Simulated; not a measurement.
# ZrO2 (Cubic zirconia, Fm-3m): from the cell to its phonons, part 3 of 3

How does ZrO2 (Cubic zirconia, Fm-3m) vibrate, and is this structure a minimum?

DFT LDA, scalar-relativistic, plane waves, PAW; PAW set soft_1.

So far, highest frequency on the path or at a solved wavevector (cm⁻¹): step 5 (the dispersion) 692. Also lowest frequency on the path (cm⁻¹): step 5 -193. The relaxed cell has a = 5.026 Å (conventional setting).

The database entry behind the starting cell differs from later determinations by our own check (about 0.5 % short), so it need not match the best structure at ambient conditions.

## Step 6: Finite displacements in a supercell

Finite displacements in a 2×2×2 supercell give force constants from forces alone. They are exact at the wavevectors that the supercell holds, where they check the linear-response result.

The input, input.yaml:

```yaml
crystal:
  lattice:
    - [0.0, 2.5132368854, 2.5132368854]
    - [2.5132368854, 0.0, 2.5132368854]
    - [2.5132368854, 2.5132368854, 0.0]
  atoms:
    - { symbol: Zr, position: [0.0, 0.0, 0.0] }
    - { symbol: O, position: [0.25, 0.25, 0.25] }
    - { symbol: O, position: [0.75, 0.75, 0.75] }
kpoints:
  mp_grid: { grid: [8, 8, 8] }
hamiltonian:
  xc: lda
  pseudopotentials: { kind: paw, paw: { folder: soft_1 }, xc_functional: pbe }
scf:
  occupations: { method: fixed }
output:
  eigenvalues: true
phonons:
  method: fd
  supercell: [2, 2, 2]
  temperatures: { t_max: 1000, t_step: 50 }
  qpath:
    path:
      - [[0.0, 0.0, 0.0], [0.5, 0.0, 0.5], [0.625, 0.25, 0.625]]
      - [[0.375, 0.375, 0.75], [0.0, 0.0, 0.0], [0.5, 0.5, 0.5], [0.5, 0.25, 0.75], [0.5, 0.0, 0.5]]
    npoints: 10
  non_analytic_term:
    high_frequency_dielectric_tensor: [[5.8014, 0.0, 0.0], [0.0, 5.8014, 0.0], [0.0, 0.0, 5.8014]]
    born_effective_charges:
      - { species: Zr, tensor: [[5.7433, 0.0, 0.0], [0.0, 5.7433, 0.0], [0.0, 0.0, 5.7433]] }
      - { species: O, tensor: [[-2.8717, 0.0, 0.0], [0.0, -2.8717, 0.0], [0.0, 0.0, -2.8717]] }
      - { species: O, tensor: [[-2.8717, 0.0, 0.0], [0.0, -2.8717, 0.0], [0.0, 0.0, -2.8717]] }
    source: "zone-centre run at this cell"
```

On the command line:

```
$ dft run input.yaml --threads 8 --pin off --max-ram 16384MiB --backend cpu --events-out ev --progress --plain --runs-dir out
```

Numbers of over 12 decimals in the logs are rounded to 6 here.

The log of the run:

```text
[...]
Crystal: 24 atoms, lattice volume = 253.992 Å³
Basis set: ecut = 420 eV, 4957 PW (Γ)
Bands: 120, of which v1, the nominal top of the filled ones, is band 96 counted from 1 (95 counted from 0)
Symmetry: 384 space group operations
k-points: 8 of 64
[...]
SCF iter   1: F=—  HF=-41548.634259 eV  |F-HF|=—  |Δ(HF+E_count)|=         —  Δρ=5.16e-8  dr2=4.07e-12  ethr=1.00e-12  ⟨swp⟩=3.0  Hψ=2387  notcnv=0
[...]
SCF iter   2: F=-41548.634259 eV  HF=-41548.634259 eV  |F-HF|=1.46e-11  |Δ(HF+E_count)|=    0.00e0  Δρ=2.35e-8  dr2=1.08e-12  ethr=1.00e-12  ⟨swp⟩=3.0  Hψ=2130  notcnv=0
SCF 1 converged in 2 iterations: F = -41548.634259 eV  dr2 = 1.08e-12
[...]
Symmetry: 8 space group operations
k-points: 13 of 64 (time reversal used)
[...]
SCF iter   8: F=-41548.634211 eV  HF=-41548.634211 eV  |F-HF|=1.46e-11  |Δ(HF+E_count)|=    0.00e0  Δρ=3.81e-8  dr2=3.04e-12  ethr=1.00e-12  ⟨swp⟩=5.8  Hψ=6196  notcnv=0
SCF 2 converged in 8 iterations: F = -41548.634211 eV  dr2 = 3.04e-12
[...]
Symmetry: 2 space group operations
k-points: 24 of 64 (time reversal used)
[...]
SCF iter   8: F=-41548.634218 eV  HF=-41548.634218 eV  |F-HF|=7.28e-12  |Δ(HF+E_count)|=    0.00e0  Δρ=1.45e-8  dr2=4.81e-13  ethr=1.00e-12  ⟨swp⟩=5.0  Hψ=11219  notcnv=0
SCF 3 converged in 8 iterations: F = -41548.634218 eV  dr2 = 4.81e-13
[...]
SCF converged after 2 iterations
Free energy (F): -41548.634259 eV
[...]
Internal energy: -41548.634259 eV  (E = F + TS)
E sigma→0 (E₀):  -41548.634259 eV
Fermi energy:    12.358905 eV
[...]
--- Band table (eV; the first three rows and the last of 8) ---
  k-point 0: bands = [... 92 lower, 11.8030, 12.3589, 12.3589, 12.3589, 15.7098, 15.7098, 16.1518, 16.1518, ... 20 higher]
  k-point 1: bands = [... 92 lower, 11.5001, 11.9929, 11.9929, 11.9929, 16.0287, 16.0287, 16.3466, 16.3466, ... 20 higher]
  k-point 2: bands = [... 92 lower, 11.1712, 11.1712, 11.1712, 11.1712, 16.4817, 16.4817, 16.4817, 16.4817, ... 20 higher]
  k-point 7: bands = [... 92 lower, 11.8136, 11.8136, 11.8136, 11.8136, 16.3442, 16.3442, 16.3442, 16.3442, ... 20 higher]
--- Phonons: 2 displaced members + reference (amplitude 0.0025 Å, Σ member SCF iterations 16) ---
  symmetry images taken by strict's conditions (phonons.symmetry_images: auto; settled by a core's charge or kinetic-energy density on sites where symmetry forbids the force that would show it, while other sites can bear one)
  ASR residual: 2.072e-4 → 0.000e0 eV/Å²; symmetrization residual: 1.675e-5 eV/Å²
  largest component of a force at the reference: 2.3e-18 eV/Å
  ASR residual per site (eV/Å²): 1.55e-4 2.07e-4 2.07e-4
  Γ frequencies (cm⁻¹): 0.00 0.00 0.00 262.42 262.42 262.42 580.31 580.31 580.31
[...]
```

Wall time 13 s (8 threads of Arm Neoverse V2, shared host); peak memory 1.5 GiB.

Numbers from this step:

```yaml
atoms_in_the_supercell: 24
sum_rule_residual_before_enforcement: 2.07e-4 eV/Å²
```

Interpolated from a 2×2×2 supercell, rough between the solved points, with the LO-TO term (at Γ the limit along the path; where Γ stands inside the path, tables give the limit on arrival). The phonon branches at the labelled points (cm⁻¹):

```tsv
point	branch 1	branch 2	branch 3	branch 4	branch 5	branch 6	branch 7	branch 8	branch 9
Γ	0	0	0	262	262	580	580	580	664
halfway	104	104	261	296	296	398	578	578	679
X	-193	138	138	319	319	359	562	562	692
halfway	-158	139	160	325	327	351	559	566	683
U	82	141	205	303	350	364	545	577	661
jump to K	82	141	205	303	350	364	545	577	661
halfway	132	134	223	285	412	491	498	592	630
Γ	0	0	0	262	262	580	580	580	664
halfway	112	112	190	345	345	543	543	547	631
L	126	126	267	408	408	515	515	515	594
halfway	136	205	260	311	321	454	502	607	614
W	142	194	204	261	261	472	472	630	633
halfway	-115	140	180	292	328	378	540	584	675
X	-193	138	138	319	319	359	562	562	692
```

The phonon branches as a text plot (rows in cm⁻¹):

```
    673 |******************         ******                  *****
    636 |                  **  *****      ****         *****
    600 |                  *********          **********    **
    563 |******************       ***********      **         ***
    526 |   *              **    *          **********      **
    489 |                    ** *                 *   ******
    452 |    **              ***                   ******  *
    415 |      *            *** *              *****        *
    378 |                 **     *           **    **        **
    342 |        **********       **        *        *        ***
    305 |      ******** ***         *     **          **    *****
    268 |*******           * *************     ***************
    231 |    **  *         ******            **        **  *
    194 |               ***  **  *          *        **  ** **
    157 |   *         **********  **       *       **   *********
    120 |  *   *********       ******     * ************       **
     84 |   ***           *       ***    ***                *
     47 | **      **                **  **
     10 |*                            **
    -27 |                *
    -64 |                                                    *
   -101 |               *
   -138 |                                                     *
   -175 |           ****                                       **
         Γ           X  U|K            Γ         L        W     X
```

Tetrahedra on a 22×22×22 mesh, mean over bins of 10 cm-1. Interpolated from a 2×2×2 supercell, rough between the solved points. Phonon density of states against wavenumber; read off at these points:

```tsv
wavenumber (cm⁻¹)	phonon density of states (1/cm⁻¹/cell)
-195	0
-175	2.8e-4
-145	4.0e-4
-125	4.4e-4
-95	3.0e-4
-75	2.4e-4
-55	2.4e-4
-25	2.5e-4
-5	2.7e-4
25	3.8e-4
45	7.8e-4
65	0.00164
95	0.00544
115	0.0146
135	0.0533
145	0.0234
165	0.0108
185	0.0107
215	0.0120
235	0.0103
265	0.0237
285	0.0191
305	0.0221
315	0.0212
335	0.0138
355	0.0142
385	0.0116
405	0.0126
435	0.0085
455	0.0122
475	0.00388
505	0.0128
525	0.0138
555	0.0151
575	0.0325
595	0.0186
625	0.0154
645	0.0138
675	0.00781
695	2.8e-4
```

At Γ the two methods differ by at most 0.0 cm⁻¹.

## Step 7: What came out

```
space group after relaxation (within 0.01 Å)            : Fm-3m
volume per atom                                         : 10.6 Å³
gap on the k-mesh                                       : 3.35 eV
highest optical mode at the zone centre (no LO-TO term) : 580 cm⁻¹
top of the zone-centre spectrum with the field          : 664 cm⁻¹
lowest optical zone-centre mode                         : 262 cm⁻¹
mean high-frequency dielectric constant                 : 5.80
mean static dielectric constant                         : 37.1
largest Born charge (third of the trace)                : 5.74 e
lowest mode on the q mesh (acoustic modes at Γ apart)   : -193 cm⁻¹
highest frequency on the path or at a solved wavevector : 692 cm⁻¹
imaginary modes on the 4×4×4 q mesh                     : yes
```

What this shows: Modes are clearly imaginary (beyond 10i cm⁻¹) at 1 of the 8 irreducible wavevectors, most at q = (0, -0.5, -0.5) (193.0i cm⁻¹), so this structure is not a minimum of the energy. Without the field, the optical modes at Γ span 262 to 580 cm⁻¹. The highest mode in this list at Γ, 580.3 cm⁻¹, is mostly motion of O (100 % of the kinetic energy). With the macroscopic field of the longitudinal modes the top of the zone-centre spectrum lies at 664 cm⁻¹, against 580 cm⁻¹ without it. Lattice motion raises the mean dielectric constant from 5.801 to 37.14. The strongest infrared line is at 262 cm⁻¹. Finite displacements and linear response differ by 0.0 cm⁻¹ in the highest zone-centre mode. The program warns that the interpolation holds no quadrupole term, so branches close to Γ can be off in this crystal. The PAW files were made for PBE and serve the other functionals too. These are harmonic frequencies at zero temperature: anharmonic shifts, linewidths and thermal expansion are left out.

[Logs are printed without paths, hosts, clocks, repeated set-up lines and the standing remarks that a program may print on its own settings, such as how far it seeks lower states.]

[Hosts, paths, dates, database ids (printed as entryN), source tags and the programs' standing remarks are cut or masked in the printed files.]
